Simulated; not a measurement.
# Magnetic state of SrFeO3 from several starts

Aim: find out whether SrFeO3 carries moments, and which collinear order costs least.

Method: PBE with U = 4.5 eV on Fe d; plane-wave spin-polarised DFT, collinear, PAW, self-consistent single point; PAW set soft_1.

The experiments to compare with:

For SrFeO3, cubic perovskite (floating-zone crystal annealed at 5 kbar oxygen, 2 K), “Neutron diffraction study of spin and charge ordering in SrFeO(3-delta)” (2012, arxiv:1207.0921) gives, by single-crystal neutron diffraction: moment (ordered Fe4+ moment in helical phase I) 2.96 ± 0.012 μB.

**1. Starting point**

Symmetry: Pm-3m, No. 221, cubic system. The conventional cell has a = 3.829 Å, b = 3.829 Å, c = 3.829 Å, α = 90.00°, β = 90.00°, γ = 90.00°. Nearest to Sr lie 12 O at 2.71 Å. Fe has 6 O at 1.91 Å nearest. O has 2 Fe at 1.91 Å and 4 Sr at 2.71 Å nearest. Farther neighbours and most contacts between anions are not listed.

**2. Order 1, typed as ferro +**

The density is converged from the given moments; the state reached depends on that start.

All moments start parallel, the simplest order.

input.yaml

```yaml
crystal:
  lattice:
    - [3.8288137933, 0.0, 0.0]
    - [0.0, 3.8288137933, 0.0]
    - [0.0, 0.0, 3.8288137933]
  atoms:
    - { symbol: Sr, position: [0.0, 0.0, 0.0] }
    - { symbol: Fe, position: [0.5, 0.5, 0.5], spin: 4.0 }
    - { symbol: O, position: [0.0, 0.5, 0.5] }
    - { symbol: O, position: [0.5, 0.0, 0.5] }
    - { symbol: O, position: [0.5, 0.5, 0.0] }
magnetization:
  spin_polarized: true
kpoints:
  mp_grid: { grid: [6, 6, 6] }
hamiltonian:
  xc: pbe
  hubbard:
    sites: [{ species: Fe, l: d, u_eff: 4.5 }]
    projectors: ortho-atomic
  pseudopotentials: { kind: paw, paw: { folder: soft_1 } }
scf:
  occupations: { method: fermi_dirac, width: 0.05 }
checkpoint:
  write: ground.run
  compress: false
  write_wavefunctions: false
  write_every: 100000
```

Started as:

```console
$ dft run input.yaml --threads 4 --pin off --max-ram 8192MiB --backend cpu --events-out ev --progress --plain --runs-dir out
```

Numbers of over 12 decimals in the logs are rounded to 6 here.

The log of the run:

```text
Engine: dft, x86_64-unknown-linux-gnu
Pseudopotentials: kind: paw
Pseudopotential: Sr, paw, valence charge 10, recommended cutoff 420 eV (normal), soft_1/Sr.paw
Pseudopotential: Fe, paw, valence charge 16, recommended cutoff 420 eV (normal), soft_1/Fe.paw
Pseudopotential: O, paw, valence charge 6, recommended cutoff 420 eV (normal), soft_1/O.paw
Functional definition: PBE
  parameter kappa = 0.804
  parameter beta = 0.066725
  exchange = pbe_x(kappa = kappa, mu = beta*pi^2/3)
  correlation = pbe_c(beta = beta)
Crystal: 5 atoms, lattice volume = 56.130 Å³
Basis set: ecut = 420 eV, 1045 PW (Γ)
Bands: 29, of which v1, the nominal top of the filled ones, is band 22 counted from 1 (21 counted from 0)
Symmetry: 48 space group operations
Space group: Pm-3m (ITA 221), of the structure as read, at distance tolerance 3.8e-5 Å
Magnetic group: BNS 221.92 (UNI 1594), of the structure as read, at distance tolerance 3.8e-5 Å
k-points: 20 of 216
Non-local potential: Sr, projectors of the file, l = 0: 3, l = 1: 2, l = 2: 2
Non-local potential: Fe, projectors of the file, l = 0: 3, l = 1: 2, l = 2: 3, l = 3: 1
Non-local potential: O, projectors of the file, l = 0: 2, l = 1: 2, l = 2: 1
PAW form: soft (Blöchl's): semilocal exchange-correlation on the pseudo side does not see the compensation charge
PAW one-centre angular grid: Sr, 110 points (default); XC on 64 Gauss nodes
PAW one-centre angular grid: Fe, 590 points (default); XC on 64 Gauss nodes
PAW one-centre angular grid: O, 110 points (default); XC on 64 Gauss nodes
Initial density: superposition of atomic densities (chi_scale 0.1, normalization cell, long waves kept (reshape's long-wave potential 0.00 eV rms))
Starting moments: Σ|m| = 4 μB on 1 of 5 sites
Initial wavefunctions: pseudopotential atomic-orbital guess
Functional: x = pbe(κ = 0.804, μ = 0.219515), c = pbe(β = 0.066725)
SCF iter   1: F=—  HF=-9726.590146 eV  |F-HF|=—  |Δ(HF+E_count)|=         —  Δρ=3.37e-2 (↑3.37e-2 ↓3.06e-2)  dr2=1.77e0  dr2_m=1.37e-1  M=4.013 μB ∫|m|=4.232 μB  β_m=1.00  ethr=3.10e-3  ⟨swp⟩=7.9  Hψ=5849  notcnv=0
preconditioner: auto → Resta (q_TF=auto, 2.620 Å⁻¹)  ε∞=5.8  [insulator: Δε(μ)=0.441 eV  Ē_g=13.211 eV  σ=0.050 eV  W_gap=0.76  n_scr=18 (ndim 8)  ℏωp=28.9 eV  f_vac=0.000  D(μ)=0.72/eV (n_scr^D=0)  ε∞_Penn≈5.8]
spin=Collinear: Resta preconditioning applied to the charge; magnetization (m = ρ↑ − ρ↓) channel mixes plain (no charge-response kernel on spin).
SCF iter   2: F=—  HF=-9726.663905 eV  |F-HF|=—  |Δ(HF+E_count)|=   7.38e-2  Δρ=2.04e-2 (↑1.99e-2 ↓2.04e-2)  dr2=1.13e0  dr2_m=3.73e-3  M=4.010 μB ∫|m|=4.286 μB  β_m=1.00  ethr=3.10e-3  ⟨swp⟩=2.1  Hψ=1683  notcnv=0  defer=78
SCF iter   3: F=—  HF=-9726.577101 eV  |F-HF|=—  |Δ(HF+E_count)|=   8.68e-2  Δρ=9.19e-3 (↑8.24e-3 ↓9.19e-3)  dr2=1.23e-1  dr2_m=7.04e-3  M=4.054 μB ∫|m|=4.278 μB  β_m=0.30  ethr=2.57e-3  ⟨swp⟩=2.8  Hψ=2054  notcnv=0  defer=78
SCF iter   4: F=—  HF=-9726.613445 eV  |F-HF|=—  |Δ(HF+E_count)|=   3.63e-2  Δρ=6.43e-3 (↑6.43e-3 ↓5.16e-3)  dr2=3.63e-2  dr2_m=4.66e-3  M=4.059 μB ∫|m|=4.275 μB  β_m=0.30  ethr=2.81e-4  ⟨swp⟩=3.0  Hψ=2340  notcnv=0  defer=78
SCF iter   5: F=—  HF=-9726.649151 eV  |F-HF|=—  |Δ(HF+E_count)|=   3.57e-2  Δρ=3.83e-3 (↑3.53e-3 ↓3.83e-3)  dr2=5.29e-3  dr2_m=5.00e-3  M=4.062 μB ∫|m|=4.267 μB  β_m=0.30  ethr=8.26e-5  ⟨swp⟩=2.0  Hψ=2142  notcnv=0  defer=78
SCF iter   6: F=—  HF=-9726.669616 eV  |F-HF|=—  |Δ(HF+E_count)|=   2.05e-2  Δρ=4.99e-3 (↑2.08e-3 ↓4.99e-3)  dr2=8.51e-3  dr2_m=5.58e-3  M=4.069 μB ∫|m|=4.258 μB  β_m=0.30  ethr=1.20e-5  ⟨swp⟩=2.0  Hψ=2014  notcnv=0  defer=78
SCF iter   7: F=—  HF=-9726.678162 eV  |F-HF|=—  |Δ(HF+E_count)|=   8.55e-3  Δρ=2.33e-3 (↑2.33e-3 ↓2.29e-3)  dr2=1.01e-4  dr2_m=2.69e-3  M=4.068 μB ∫|m|=4.255 μB  β_m=0.30  ethr=1.20e-5  ⟨swp⟩=2.1  Hψ=1910  notcnv=0  defer=78
SCF iter   8: F=—  HF=-9726.683207 eV  |F-HF|=—  |Δ(HF+E_count)|=   5.05e-3  Δρ=2.07e-3 (↑1.83e-3 ↓2.07e-3)  dr2=1.36e-4  dr2_m=1.93e-3  M=4.069 μB ∫|m|=4.252 μB  β_m=0.30  ethr=2.31e-7  ⟨swp⟩=2.0  Hψ=1999  notcnv=0  defer=78
SCF iter   9: F=—  HF=-9726.686030 eV  |F-HF|=—  |Δ(HF+E_count)|=   2.82e-3  Δρ=1.79e-3 (↑1.79e-3 ↓1.03e-3)  dr2=3.95e-4  dr2_m=1.01e-3  M=4.069 μB ∫|m|=4.249 μB  β_m=0.30  ethr=2.31e-7  ⟨swp⟩=2.0  Hψ=2086  notcnv=0  defer=78
Mixer restart at iter 9: flushing history
spin-set hold released at iteration 9 (site moments contracting): the magnetisation degrees of freedom join the quasi-Newton model from the next iteration; the mixer history was flushed
SCF iter  10: F=—  HF=-9726.687394 eV  |F-HF|=—  |Δ(HF+E_count)|=   1.36e-3  Δρ=1.37e-3 (↑1.21e-3 ↓1.37e-3)  dr2=1.03e-5  dr2_m=8.55e-4  M=4.070 μB ∫|m|=4.246 μB  β_m=0.65  ethr=2.31e-7  ⟨swp⟩=2.0  Hψ=1784  notcnv=0  defer=78
SCF iter  11: F=—  HF=-9726.689259 eV  |F-HF|=—  |Δ(HF+E_count)|=   1.86e-3  Δρ=1.18e-3 (↑1.18e-3 ↓3.81e-4)  dr2=9.69e-4  dr2_m=1.24e-4  M=4.071 μB ∫|m|=4.241 μB  β_m=0.63  ethr=2.34e-8  ⟨swp⟩=3.0  Hψ=2610  notcnv=0  defer=78
SCF iter  12: F=—  HF=-9726.689335 eV  |F-HF|=—  |Δ(HF+E_count)|=   7.59e-5  Δρ=5.25e-4 (↑1.19e-4 ↓5.25e-4)  dr2=1.13e-4  dr2_m=4.77e-5  M=4.073 μB ∫|m|=4.235 μB  β_m=0.82  ethr=2.34e-8  ⟨swp⟩=3.0  Hψ=2386  notcnv=0  defer=78
SCF iter  13: F=—  HF=-9726.689349 eV  |F-HF|=—  |Δ(HF+E_count)|=   1.48e-5  Δρ=6.80e-5 (↑5.24e-5 ↓6.80e-5)  dr2=2.16e-6  dr2_m=8.93e-7  M=4.073 μB ∫|m|=4.234 μB  β_m=0.72  ethr=2.34e-8  ⟨swp⟩=2.0  Hψ=1961  notcnv=0  defer=78
SCF iter  14: F=—  HF=-9726.689350 eV  |F-HF|=—  |Δ(HF+E_count)|=   1.27e-7  Δρ=2.02e-5 (↑1.51e-5 ↓2.02e-5)  dr2=4.93e-7  dr2_m=2.24e-8  M=4.073 μB ∫|m|=4.234 μB  β_m=0.82  ethr=4.92e-9  ⟨swp⟩=2.0  Hψ=1844  notcnv=0  defer=78
SCF iter  15: F=—  HF=-9726.689350 eV  |F-HF|=—  |Δ(HF+E_count)|=   1.60e-8  Δρ=1.19e-5 (↑7.42e-6 ↓1.19e-5)  dr2=1.72e-7  dr2_m=4.92e-9  M=4.073 μB ∫|m|=4.234 μB  β_m=0.91  ethr=1.12e-9  ⟨swp⟩=1.0  Hψ=1082  notcnv=0  defer=78
SCF iter  16: F=-9726.689350 eV  HF=-9726.689350 eV  |F-HF|=1.02e-10  |Δ(HF+E_count)|=   2.09e-8  Δρ=7.32e-7 (↑2.72e-7 ↓7.32e-7)  dr2=1.85e-10  dr2_m=9.27e-11  M=4.073 μB ∫|m|=4.234 μB  ethr=2.27e-10  ⟨swp⟩=2.0  Hψ=2190  notcnv=0
SCF 1 converged in 16 iterations: F = -9726.689350 eV  dr2 = 1.85e-10
  greatest PAW one-centre occupation: 1.001 electrons in one spin orbital (limit 2), on the Fe atom at site 1 (counted from 0), in its partial waves of l = 0
SCF converged after 16 iterations
Magnetization: 4.0728 μB (24.0364 up, 19.9636 down)
Absolute magnetization: 4.2495 μB (∫|ρ↑−ρ↓|, with the PAW one-centre terms)
Spin contamination: 0.1596 ħ² per cell (⟨S²⟩ above its minimum at these occupations)
Per-site moments (μB) at R_I (Å): [(0.00736858, 1.116794), (3.431498, 0.789693), (0.078649, 0.789693), (0.078649, 0.789693), (0.078649, 0.789693)]
Free energy (F): -9726.689350 eV
Harris-Foulkes:  -9726.689350 eV  (|F-HF|=1.02e-10)
Internal energy: -9726.684748 eV  (E = F + TS)
E sigma→0 (E₀):  -9726.687049 eV
Entropy (-TS):   -0.004602 eV (-0.920 meV/atom)
Fermi energy:    10.659509 eV
--- Per-component energies (eV) ---
  E_band       = -369.790760
  E_kinetic    = 1063.461349
  E_local      = -4395.710325  (includes V_loc(G=0)·N_el)
  E_nonlocal   = 674.849891
  E_hartree    = 1676.755159
  E_xc         = -502.322717
  E_vxc        = -573.928134  (∫ρ·V_xc dr)
  E_hubbard    = 2.429211  (on-site DFT+U / exact-exchange correction)
  E_vhub       = -8.504641  (the Hubbard potential's part of the band-sum identity)
  E_paw        = -4553.141001  (= ΣΔE_a)
  E_vpaw       = -483.470000  (= ΣTr[D̂ρ^β])
  E_aug_tail   = 0.001568  (compensation charges beyond the density's cutoff)
  E_ewald      = -3693.007883
  E_smearing   = -0.004602  (= −TS)
  E_closure    = -0.000000  (closes the sum)
  Σ components = -9726.689350   (vs F -9726.689350, Δ=0.00e0)
Occupation matrices written to <dir>
```

Run time: 2.2 s. Hardware: 4 threads of Intel Xeon 6975P-C (Granite Rapids), shared host; peak memory 0.4 GiB.

Reading the cycles: dr2 is the Hartree energy of the density residual (eV), the measure of convergence; HF is the Harris–Foulkes estimate of the energy, which meets the free energy F at convergence.

Site moment by atom:

```csv
atom,site moment (μB)
Sr1,0.01
Fe2,3.43
O3,0.08
O4,0.08
O5,0.08
```

The run ends ferromagnetic, with moments up to 3.43 μB.

**3. Order 2, typed as antiferro q=(0,1/2,1/2) +−**

Wavevectors q are in fractions of the reciprocal vectors of the first cell as typed.

Now an order with opposed moments, at the same cutoff and smearing.

To compare like with like, the orbital state of the lowest run so far is carried over.

This order needs a doubled cell of 10 atoms.

input.yaml

```yaml
crystal:
  lattice:
    - [3.8288137933, 0.0, 0.0]
    - [0.0, 7.6576275866, 0.0]
    - [0.0, 3.8288137933, 3.8288137933]
  atoms:
    - { symbol: Sr, position: [0.0, 0.0, 0.0] }
    - { symbol: Sr, position: [0.0, 0.5, 0.0] }
    - { symbol: Fe, position: [0.5, 0.0, 0.5], spin: 4.0 }
    - { symbol: Fe, position: [0.5, 0.5, 0.5], spin: -4.0 }
    - { symbol: O, position: [0.0, 0.0, 0.5] }
    - { symbol: O, position: [0.0, 0.5, 0.5] }
    - { symbol: O, position: [0.5, 0.75, 0.5] }
    - { symbol: O, position: [0.5, 0.25, 0.5] }
    - { symbol: O, position: [0.5, 0.25, 0.0] }
    - { symbol: O, position: [0.5, 0.75, 0.0] }
magnetization:
  spin_polarized: true
kpoints:
  mp_grid: { grid: [6, 3, 6] }
hamiltonian:
  xc: pbe
  hubbard:
    occupation_matrices:
      a1_more:
        matrix:
          - [0.888, 0.0, 0.0, 0.0, 0.0]
          - [0.0, 0.9974, 0.0, 0.0, 0.0]
          - [0.0, 0.0, 0.9974, 0.0, 0.0]
          - [0.0, 0.0, 0.0, 0.888, 0.0]
          - [0.0, 0.0, 0.0, 0.0, 0.9974]
      a1_less:
        matrix:
          - [0.3187, 0.0, 0.0, 0.0, 0.0]
          - [0.0, 0.1779, 0.0, 0.0, 0.0]
          - [0.0, 0.0, 0.1779, 0.0, 0.0]
          - [0.0, 0.0, 0.0, 0.3187, 0.0]
          - [0.0, 0.0, 0.0, 0.0, 0.1779]
    sites:
      - { site: 2, l: d, u_eff: 4.5, starting_ns: [{ spin: up, occupation_matrix: a1_more }, { spin: down, occupation_matrix: a1_less }] }
      - { site: 3, l: d, u_eff: 4.5, starting_ns: [{ spin: up, occupation_matrix: a1_less }, { spin: down, occupation_matrix: a1_more }] }
    projectors: ortho-atomic
  pseudopotentials: { kind: paw, paw: { folder: soft_1 } }
scf:
  occupations: { method: fermi_dirac, width: 0.05 }
  lower_state_search: "off"
checkpoint:
  write: ground.run
  compress: false
  write_wavefunctions: false
  write_every: 100000
```

The log of the run:

```text
[...]
Crystal: 10 atoms, lattice volume = 112.259 Å³
Basis set: ecut = 420 eV, 2137 PW (Γ)
Bands: 58, of which v1, the nominal top of the filled ones, is band 44 counted from 1 (43 counted from 0)
Symmetry: 16 space group operations
[...]
k-points: 24 of 108
[...]
Starting moments: Σ|m| = 8 μB on 2 of 10 sites
Starting magnetic order: antiferromagnet; a translation exchanges its spin sublattices: spin-degenerate at every k-point
[...]
SCF iter   1: F=—  HF=-19453.068820 eV  |F-HF|=—  |Δ(HF+E_count)|=         —  Δρ=3.22e-2 (↑3.22e-2 ↓3.22e-2)  dr2=3.61e0  dr2_m=1.75e-1  M=0.000 μB ∫|m|=7.651 μB  β_m=1.00  ethr=3.10e-3  ⟨swp⟩=7.5  Hψ=6193  notcnv=0  defer=35
[...]
spin=Collinear: Kerker preconditioning applied to the charge; magnetization (m = ρ↑ − ρ↓) channel mixes plain (no charge-response kernel on spin).
SCF iter   2: F=—  HF=-19453.324114 eV  |F-HF|=—  |Δ(HF+E_count)|=   2.55e-1  Δρ=2.12e-2 (↑2.12e-2 ↓2.12e-2)  dr2=2.51e0  dr2_m=1.56e-2  M=0.000 μB ∫|m|=7.855 μB  β_m=1.00  ethr=3.10e-3  ⟨swp⟩=2.0  Hψ=1738  notcnv=0  defer=191
[...]
SCF iter  18: F=-19453.054022 eV  HF=-19453.054022 eV  |F-HF|=5.96e-9  |Δ(HF+E_count)|=   1.51e-8  Δρ=1.48e-6 (↑1.48e-6 ↓1.48e-6)  dr2=9.73e-9  dr2_m=3.51e-10  M=0.000 μB ∫|m|=7.715 μB  ethr=1.14e-10  ⟨swp⟩=2.1  Hψ=2548  notcnv=0
SCF 1 converged in 18 iterations: F = -19453.054022 eV  dr2 = 9.73e-9
[...]
SCF converged after 18 iterations
Magnetization: 0.0000 μB (44.0000 up, 44.0000 down)
Absolute magnetization: 7.7346 μB (∫|ρ↑−ρ↓|, with the PAW one-centre terms)
[...]
Per-site moments (μB) at R_I (Å): [(-1.0040098858431624e-16, 1.116794), (5.062147726395004e-17, 1.116794), (3.315215, 0.789693), (-3.315215, 0.789693), (0.059821, 0.789693), (-0.059821, 0.789693), (2.7236212673352565e-16, 0.789693), (3.912096348893344e-17, 0.789693), (1.3513888375874195e-17, 0.789693), (2.240230416653711e-18, 0.789693)]
Free energy (F): -19453.054022 eV
[...]
Internal energy: -19453.031556 eV  (E = F + TS)
E sigma→0 (E₀):  -19453.042789 eV
Entropy (-TS):   -0.022466 eV (-2.247 meV/atom)
Fermi energy:    10.651092 eV
[...]
--- Specified on-site occupations, and those of the state reported ---
  electrons in the specified blocks: 11.8786 specified, 11.9626 found
  site 2 (l=d) ↓: largest change of an orbital's occupation 0.0848; electrons 1.1711 specified, 1.2447 found; spectral distance 0.0913
  site 3 (l=d) ↑: largest change of an orbital's occupation 0.0848; electrons 1.1711 specified, 1.2447 found; spectral distance 0.0913
[...]
Occupation matrices written to <dir>
```

It took 3.1 s on 4 threads; peak memory 0.67 GiB; 11 s of CPU time.

Site moment by atom:

```csv
atom,site moment (μB)
Sr1,0.00
Sr2,0.00
Fe3,3.32
Fe4,-3.32
O5,0.06
O6,-0.06
O7,0.00
O8,0.00
O9,0.00
O10,0.00
```

The run ends antiferromagnetic, with moments up to 3.32 μB, 32.5 meV an atom above the first run in free energy.

(Part 1 of 2 ends here.)

[Logs and program files are shortened in this print: banners, set-up blocks, solver, clock and traceback lines can be left out without a mark of their own.]

[Logs are printed without paths, hosts, clocks, repeated set-up lines and the standing remarks that a program may print on its own settings, such as how far it seeks lower states.]

[Hosts, paths, dates, database ids (printed as entryN), source tags and the programs' standing remarks are cut or masked in the printed files.]

[Where a cell is said to come from a database of computed structures, the database is the Materials Project.]
